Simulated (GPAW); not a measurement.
**Optical response of InAs**

Aim: the dielectric function of InAs, and the optical constants that follow from it. The cell comes from an older database entry, whose edges can differ from later determinations, mostly by under a per cent.

Program: GPAW 26.7.0. Level of theory: DFT, LDA, plane-wave PAW (GPAW data sets), scalar-relativistic, RPA, optical limit. Results are calculated unless marked as measured.

The database entry behind the starting cell differs from later determinations by our own check (about 0.4 % short), so it need not match the best structure at ambient conditions.

## Step 1: The structure

The structure is cubic, space group F-43m (No. 216). Conventional cell: a = 6.036 Å, b = 6.036 Å, c = 6.036 Å, α = 90.00°, β = 90.00°, γ = 90.00°. In has 4 As at 2.61 Å nearest. Nearest to As lie 4 In at 2.61 Å. Farther neighbours are not listed.

Coordinates:

```
In As
1.0
     0.00000    3.01800    3.01800
     3.01800    0.00000    3.01800
     3.01800    3.01800    0.00000
In As
1 1
Direct
  0.00000 0.00000 0.00000
  0.75000 0.75000 0.75000
```

## Step 2: Ground state

The self-consistent density comes first; it also tells whether there is a gap, which decides the occupations and the need for a Drude term.

This step: DFT, LDA, plane-wave PAW (GPAW data sets), scalar-relativistic, ground state (GPAW 26.7.0).

gs.py

```python
from ase import Atoms
from ase.dft.bandgap import bandgap
from gpaw import GPAW, PW, FermiDirac

atoms = Atoms(['In', 'As'],
              cell=[[0.000000000000, 3.018000000000, 3.018000000000],
                    [3.018000000000, 0.000000000000, 3.018000000000],
                    [3.018000000000, 3.018000000000, 0.000000000000]],
              scaled_positions=[[0.000000000000, 0.000000000000, 0.000000000000],
                                [0.750000000000, 0.750000000000, 0.750000000000]],
              pbc=[True, True, True])
atoms.calc = GPAW(mode=PW(500), xc='LDA', kpts={'size': (7, 7, 7), 'gamma': True},
                  occupations=FermiDirac(0.05), maxiter=150, txt='gs.txt')
print('energy (eV)', atoms.get_potential_energy())
print('Fermi level (eV)', atoms.calc.get_fermi_level())
print('valence electrons', atoms.calc.get_number_of_electrons())
print('gap (eV)', bandgap(atoms.calc, output=None)[0])
print('direct gap (eV)', bandgap(atoms.calc, direct=True, output=None)[0])
atoms.calc.write('gs.gpw')
```

On the command line:

```console
$ OMP_NUM_THREADS=1 python gs.py
```

Numbers of over 12 decimals in the logs are rounded to 6 here.

The program printed:

```text
__  _  _
 | _ |_)|_||  |
 |__||  | ||/\| - 26.7.0

Versions:
  Python: 3.12.14
  ASE:    3.29.0
  Numpy:  2.5.5
  Scipy:  1.18.1
  Libxc:  7.0.0

Input parameters:
  mode=PW(ecut=500.0),
  kpts=MonkhorstPack(size=(7, 7, 7), gamma=True),
  maxiter=150,
  occupations=Occupations(name='fermi-dirac', width=0.05, fixmagmom=False),
  xc=XC(name='LDA')

Diagonalizing LCAO Hamiltonian
Converting LCAO to pw mode

                     As

       In

Atoms  # Å, Bohr magnetons
|   | symbol |        x |        y |        z |    initial magnetic moments |
| 0 |     In | 0.000000 | 0.000000 | 0.000000 | ( 0.0000,  0.0000,  0.0000) |
| 1 |     As | 4.527000 | 4.527000 | 4.527000 | ( 0.0000,  0.0000,  0.0000) |

Unit cell  # Å
| periodic |        x |        y |        z |  lengths |    angles |
|      yes | 0.000000 | 3.018000 | 3.018000 | 4.268097 | 60.000000 |
|      yes | 3.018000 | 0.000000 | 3.018000 | 4.268097 | 60.000000 |
|      yes | 3.018000 | 3.018000 | 0.000000 | 4.268097 | 60.000000 |

Number of symmetries: 24
Symmetry operations  # r_c * U_cc + t_c -> r_c
|    | kind |            matrix            |
|  0 |  E   |  1, 0, 0,  0, 1, 0,  0, 0, 1 |
|  1 |  σ   |  1, 0, 0,  0, 0, 1,  0, 1, 0 |
|  2 |  σ   |  1, 0,-1,  0, 1,-1,  0, 0,-1 |
|  3 |  C3  |  1, 0,-1,  0, 0,-1,  0, 1,-1 |
|  4 |  C3  |  1,-1, 0,  0,-1, 1,  0,-1, 0 |
|  5 |  σ   |  1,-1, 0,  0,-1, 0,  0,-1, 1 |
|  6 |  σ   |  0, 1, 0,  1, 0, 0,  0, 0, 1 |
|  7 |  C3  |  0, 1, 0,  0, 0, 1,  1, 0, 0 |
|  8 |  C2  |  0, 1,-1,  1, 0,-1,  0, 0,-1 |
|  9 |  S4  |  0, 1,-1,  0, 0,-1,  1, 0,-1 |
| 10 |  C3  |  0, 0, 1,  1, 0, 0,  0, 1, 0 |
| 11 |  σ   |  0, 0, 1,  0, 1, 0,  1, 0, 0 |
| 12 |  S4  |  0, 0,-1,  1, 0,-1,  0, 1,-1 |
| 13 |  C3  |  0, 0,-1,  0, 1,-1,  1, 0,-1 |
| 14 |  S4  |  0,-1, 1,  1,-1, 0,  0,-1, 0 |
| 15 |  C2  |  0,-1, 1,  0,-1, 0,  1,-1, 0 |
| 16 |  C3  |  0,-1, 0,  1,-1, 0,  0,-1, 1 |
| 17 |  S4  |  0,-1, 0,  0,-1, 1,  1,-1, 0 |
| 18 |  S4  | -1, 1, 0, -1, 0, 1, -1, 0, 0 |
| 19 |  C3  | -1, 1, 0, -1, 0, 0, -1, 0, 1 |
| 20 |  C3  | -1, 0, 1, -1, 1, 0, -1, 0, 0 |
| 21 |  S4  | -1, 0, 1, -1, 0, 0, -1, 1, 0 |
| 22 |  σ   | -1, 0, 0, -1, 1, 0, -1, 0, 1 |
| 23 |  C2  | -1, 0, 0, -1, 0, 1, -1, 1, 0 |

BZ-sampling:
  Number of BZ points: 343
  Number of IBZ points: 20

  Monkhorst-Pack size: [7, 7, 7]
  Monkhorst-Pack shift: [0, 0, 0]

K-points  # in reciprocal-cell coordinates
|     |                                coordinates |     weight |
|   0 | (  0.00000000,   0.00000000,   0.00000000) | 0.00291545 |
|   1 | (  0.14285714,   0.14285714,   0.00000000) | 0.01749271 |
|   2 | (  0.14285714,   0.14285714,   0.14285714) | 0.02332362 |
|   3 | (  0.28571429,   0.14285714,   0.14285714) | 0.03498542 |
|   4 | (  0.28571429,   0.28571429,   0.00000000) | 0.01749271 |
|   5 | (  0.28571429,   0.28571429,   0.14285714) | 0.06997085 |
|   6 | (  0.28571429,   0.28571429,   0.28571429) | 0.02332362 |
|   7 | (  0.42857143,  -0.28571429,  -0.28571429) | 0.03498542 |
|   8 | (  0.42857143,   0.28571429,  -0.42857143) | 0.13994169 |
|   9 | (  0.42857143,   0.28571429,  -0.28571429) | 0.06997085 |
| ... |                                            |            |
|  19 | (  0.42857143,   0.42857143,   0.42857143) | 0.02332362 |

Plane wave coefficients: 1416
Cutoff: 500.0 eV

Spin-components: 1 (collinear spins)
Bands:           13
Projectors:      11
Spin-degeneracy: 2
Datatype:        complex128

Parallelization:
  kpt:    1
  domain: 1
  band:   1

Density:
  Valence electrons: 18.0
  Components: 1
  Grid points: [24 24 24]
  Charge: 0.0  # |e|

Potential:
  Grid points: [24 24 24]

species:
  In:
    name:    Indium
    id:
    Z:       49.0
    valence: 13
    core:    36
    charge:  0.0  # [|e|]
    compensation charges:
      type: gauss
      rc: 0.36  # [Å]
      lmax: 2
    cutoffs:
      filter: 2.09  # [Å]
      core: 2.48  # [Å]
    projectors
    | kind |    occ | energy [eV] | rcut [Å] |
    |   5s |  2.000 |      -8.474 |    1.185 |
    |   5p |  1.000 |      -2.700 |    1.244 |
    |   4d | 10.000 |     -18.723 |    1.148 |
    |    s |        |      18.738 |    1.185 |
    |    p |        |      24.512 |    1.244 |
    |    d |        |       8.489 |    1.148 |

    Using partial waves for In as LCAO basis

  As:
    name:    Arsenic
    id:
    Z:       33.0
    valence: 5
    core:    28
    charge:  0.0  # [|e|]
    compensation charges:
      type: gauss
      rc: 0.33  # [Å]
      lmax: 2
    cutoffs:
      filter: 1.87  # [Å]
      core: 2.96  # [Å]
    projectors
    | kind |    occ | energy [eV] | rcut [Å] |
    |   4s |  2.000 |     -14.691 |    1.058 |
    |   4p |  3.000 |      -5.342 |    1.058 |
    |    s |        |      12.520 |    1.058 |
    |    p |        |      21.869 |    1.058 |
    |    d |        |       0.000 |    1.058 |

    Using partial waves for As as LCAO basis

Reference energy: -221254.198245  # eV

eigensolver:
  PPCG
  Converge bands: occupied
  niter=2

density mixing:
  MSR1-Mixer
  Pratt-step length: 0.05
  Maximum mixing coefficient: 0.75
  Old densities: 10
  SVD Regularization: 0.005
  Good broyden scale: 1.0
  Trust region scale: 1.0
  Backstep threshold: 4.0
  History deletion threshold: 6.0
  Fourier metric: weight=20.0, sigma=0.015

occupation numbers:
  Fermi-Dirac:
    width: 0.0500  # eV

poisson solver:
  ecut: 4000.0  # eV

xc functional:
  name: None

convergence criteria:
- Maximum [total energy] change in last 3 cyles: 0.0005 eV / valence electron
- Maximum integral of absolute [dens]ity change: 0.0001 electrons / valence electron
- Maximum integral of absolute [eigenst]ate change: 4e-08 eV^2 / valence electron
maximum number of iterations: 150

SCF iterations
|iter     |      energy | eigst |  dens |
|iter:   1||   -9.507995 | -0.33 |       |
|iter:   2||   -9.460682 | -2.30 | -1.19 |
|iter:   3||   -9.258639 | -1.80 | -1.23 |
|iter:   4||   -9.254048 | -3.30 | -1.80 |
|iter:   5||   -9.253631c| -3.98 | -2.37 |
|iter:   6||   -9.253651c| -5.26 | -3.05 |
|iter:   7||   -9.253653c| -6.40 | -3.60 |
|iter:   8||   -9.253653c| -7.74c| -4.50c|

Converged in 8 steps
SCF loop duration: 6.605 s (0.826 s/step)
Energy contributions relative to reference atoms: (reference = -221254.198245)

Energy contributions:
  Kinetic:          23.751666
  Coulomb:         -21.964450
  Zero:              0.138998
  External:          0.000000
  Xc:              -11.179538
  Entropy:          -0.000658
  Spinorbit:         0.000000
  ----------------------------
  Free energy:      -9.253982
  Extrapolated:     -9.253653

dipole moment: (-17.260942, -17.260942, -17.260942)  # |e|*Ang

Fermi level: 4.639
Eigenvalues  # (at kpt = [0.000, 0.000, 0.000])
| band index |      eig [eV] | occ [0-2] |
|          0 |        -9.662 |     2.000 |
|        ... |               |           |
|          2 |        -9.662 |     2.000 |
|          3 |        -9.529 |     2.000 |
|          4 |        -9.529 |     2.000 |
|          5 |        -7.371 |     2.000 |
|          6 |         4.195 |     2.000 |
|          7 |         4.600 |     1.370 |
|          8 |         4.600 |     1.370 |
|          9 |         4.600 |     1.370 |
|         10 |         8.411 |     0.000 |
|         11 |         8.411 |     0.000 |
|         12 |         8.411 |     0.000 |

No gap
No difference between direct/indirect transitions

--- standard output ---
energy (eV) -9.253653
Fermi level (eV) 4.639158
valence electrons 18.0
gap (eV) 0.0
direct gap (eV) 0.0
```

The job ended after 8.1 s (1 thread of Arm Neoverse V1, shared host; peak memory 0.14 GiB).

This step gave:

| Item | Value |
| --- | --- |
| energy | -9.254 eV |
| Fermi energy | 4.639 eV |
| electrons | 18 |

There are states at the Fermi level within the smearing, so the occupations stay smeared and the carriers get a Drude term.

## Step 3: Bands for the response

The response needs many more empty bands than the density does.

This step: DFT, LDA, plane-wave PAW (GPAW data sets), scalar-relativistic, bands at fixed density (GPAW 26.7.0).

nscf.py

```python
from ase.dft.bandgap import bandgap
from gpaw import GPAW, FermiDirac

calc = GPAW('gs.gpw').fixed_density(kpts={'size': (10, 10, 10), 'gamma': True}, nbands=42, convergence={'bands': 36},
                                    occupations=FermiDirac(0.05), txt='nscf.txt')
print('gap (eV)', bandgap(calc, output=None)[0])
print('direct gap (eV)', bandgap(calc, direct=True, output=None)[0])
print('top band over the Fermi level (eV)', min(calc.get_eigenvalues(kpt=k)[35] for k in range(len(calc.get_ibz_k_points()))) - calc.get_fermi_level())
calc.write('full.gpw', mode='all')
```

On the command line:

```console
$ OMP_NUM_THREADS=1 python nscf.py
```

The program printed:

```text
Diagonalizing LCAO Hamiltonian
Converting LCAO to pw mode
convergence criteria:
- Maximum integral of absolute [eigenst]ate change: 4e-08 eV^2 / valence electron
maximum number of iterations: 150

SCF iterations
|iter     |      energy | eigst |  dens |
|iter:   1||             | +3.60 |       |
|iter:   2||             | +2.08 |       |
|iter:   3||             | +1.12 |       |
|iter:   4||             | +0.18 |       |
|iter:   5||             | -0.65 |       |
|iter:   6||             | -1.43 |       |
|iter:   7||             | -2.18 |       |
|iter:   8||             | -2.86 |       |
|iter:   9||             | -3.55 |       |
|iter:  10||             | -4.18 |       |
|iter:  11||             | -4.85 |       |
|iter:  12||             | -5.44 |       |
|iter:  13||             | -6.03 |       |
|iter:  14||             | -6.57 |       |
|iter:  15||             | -7.12 |       |
|iter:  16||             | -7.56c|       |
SCF steps: 16
  __  _  _
 | _ |_)|_||  |
 |__||  | ||/\| - 26.7.0

Versions:
  Python: 3.12.14
  ASE:    3.29.0
  Numpy:  2.5.5
  Scipy:  1.18.1
  Libxc:  7.0.0

Input parameters:
  mode=PW(ecut=500.0),
  convergence={'bands': 36},
  gpts=array([24, 24, 24]),
  kpts=MonkhorstPack(size=(10, 10, 10), gamma=True),
  maxiter=150,
  nbands=42,
  occupations=Occupations(name='fermi-dirac', width=0.05, fixmagmom=False),
  parallel={},
  xc=XC(name='LDA')

--- standard output ---
gap (eV) 0.0
direct gap (eV) 0.0
top band over the Fermi level (eV) 29.652805
```

Run time: 87 s. Hardware: 1 thread; peak memory 0.2 GiB.

[end of part 1 of 2]

[Machine, clock and banner lines and Python warnings are left out of the logs.]

[Logs are printed without paths, hosts, clocks, repeated set-up lines and the standing remarks that a program may print on its own settings, such as how far it seeks lower states.]

[Hosts, paths, dates, database ids (printed as entryN), source tags and the programs' standing remarks are cut or masked in the printed files.]
